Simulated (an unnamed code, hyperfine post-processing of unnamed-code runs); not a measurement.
# K2CuF4: working out a paramagnetic 39K shift

A spin-polarised calculation (DFT, PBEsol+U, plane-wave PAW, default files (PAW set soft_2), collinear spin, scalar-relativistic; the unnamed code) with all Cu moments parallel (S = 0.5 each) puts a spin density ρ↑ − ρ↓ of 0.0145 e/Å³, counted along the moments, at one K nucleus (5 Cu through links of 86 to 94° (12) and 180° (1)). Take g = 2, spin-only moments and Θ = 0 K (a pure Curie law); γ/2π of 39K is 1.9893 MHz/T.

**Task.** Find the contact field, the hyperfine constant and the contact shift at 320 K and 290 K, supposing that the crystal is a paramagnet with these local moments at both.

1. A spin density ρ_s carries a moment density μB ρ_s, and the contact field is B_c = (2μ₀/3) μB ρ_s. For 1 e/Å³ that is 7.769 T, so B_c = 0.1127 T.

2. With H = A S·I summed over the ions, A = γB_c/(2πS) = 1.9893 × 0.1127 / 0.5 = 0.448 MHz.

3. In a field B0 the paramagnet reaches only a fraction of saturation, M/M_sat = g μB (S + 1) B0 / [3 k_B (T − Θ)]. At 320 K this is 2.0991e-03 per tesla, or 0.987 % at 4.7 T.

4. The shift is that fraction of B_c over B0, so B0 drops out: δ = 0.1127 × 2.0991e-03 × 10⁶ = 237 ppm at 320 K.

5. At 290 K it scales by (320 − Θ)/(290 − Θ) = 1.103, to 261 ppm.

6. The sign says that the spin at the nucleus is parallel to the Cu moments, as where half-filled orbitals delocalise onto the site. Over this level and the 2 others of the session's ladder with the same moment and an open gap (any hybrids aside), the field runs from 0.0851 to 0.118 T. Spin flips in this cell gave a rough Θ of 54 K, not relied on, which would scale the first shift by 1.20. Orbital and pseudocontact parts are not included.

Cost of the run (unnamed code, SCF and fields at the nuclei, PBEsol+U, spin-polarised, K2CuF4, 14 atoms, k-mesh 5×5×4, cutoff 420 eV): 29 s of wall time on 4 threads of Arm Neoverse V2, shared host.

[Hosts, paths, dates, database ids (printed as entryN), source tags and the programs' standing remarks are cut or masked in the printed files.]
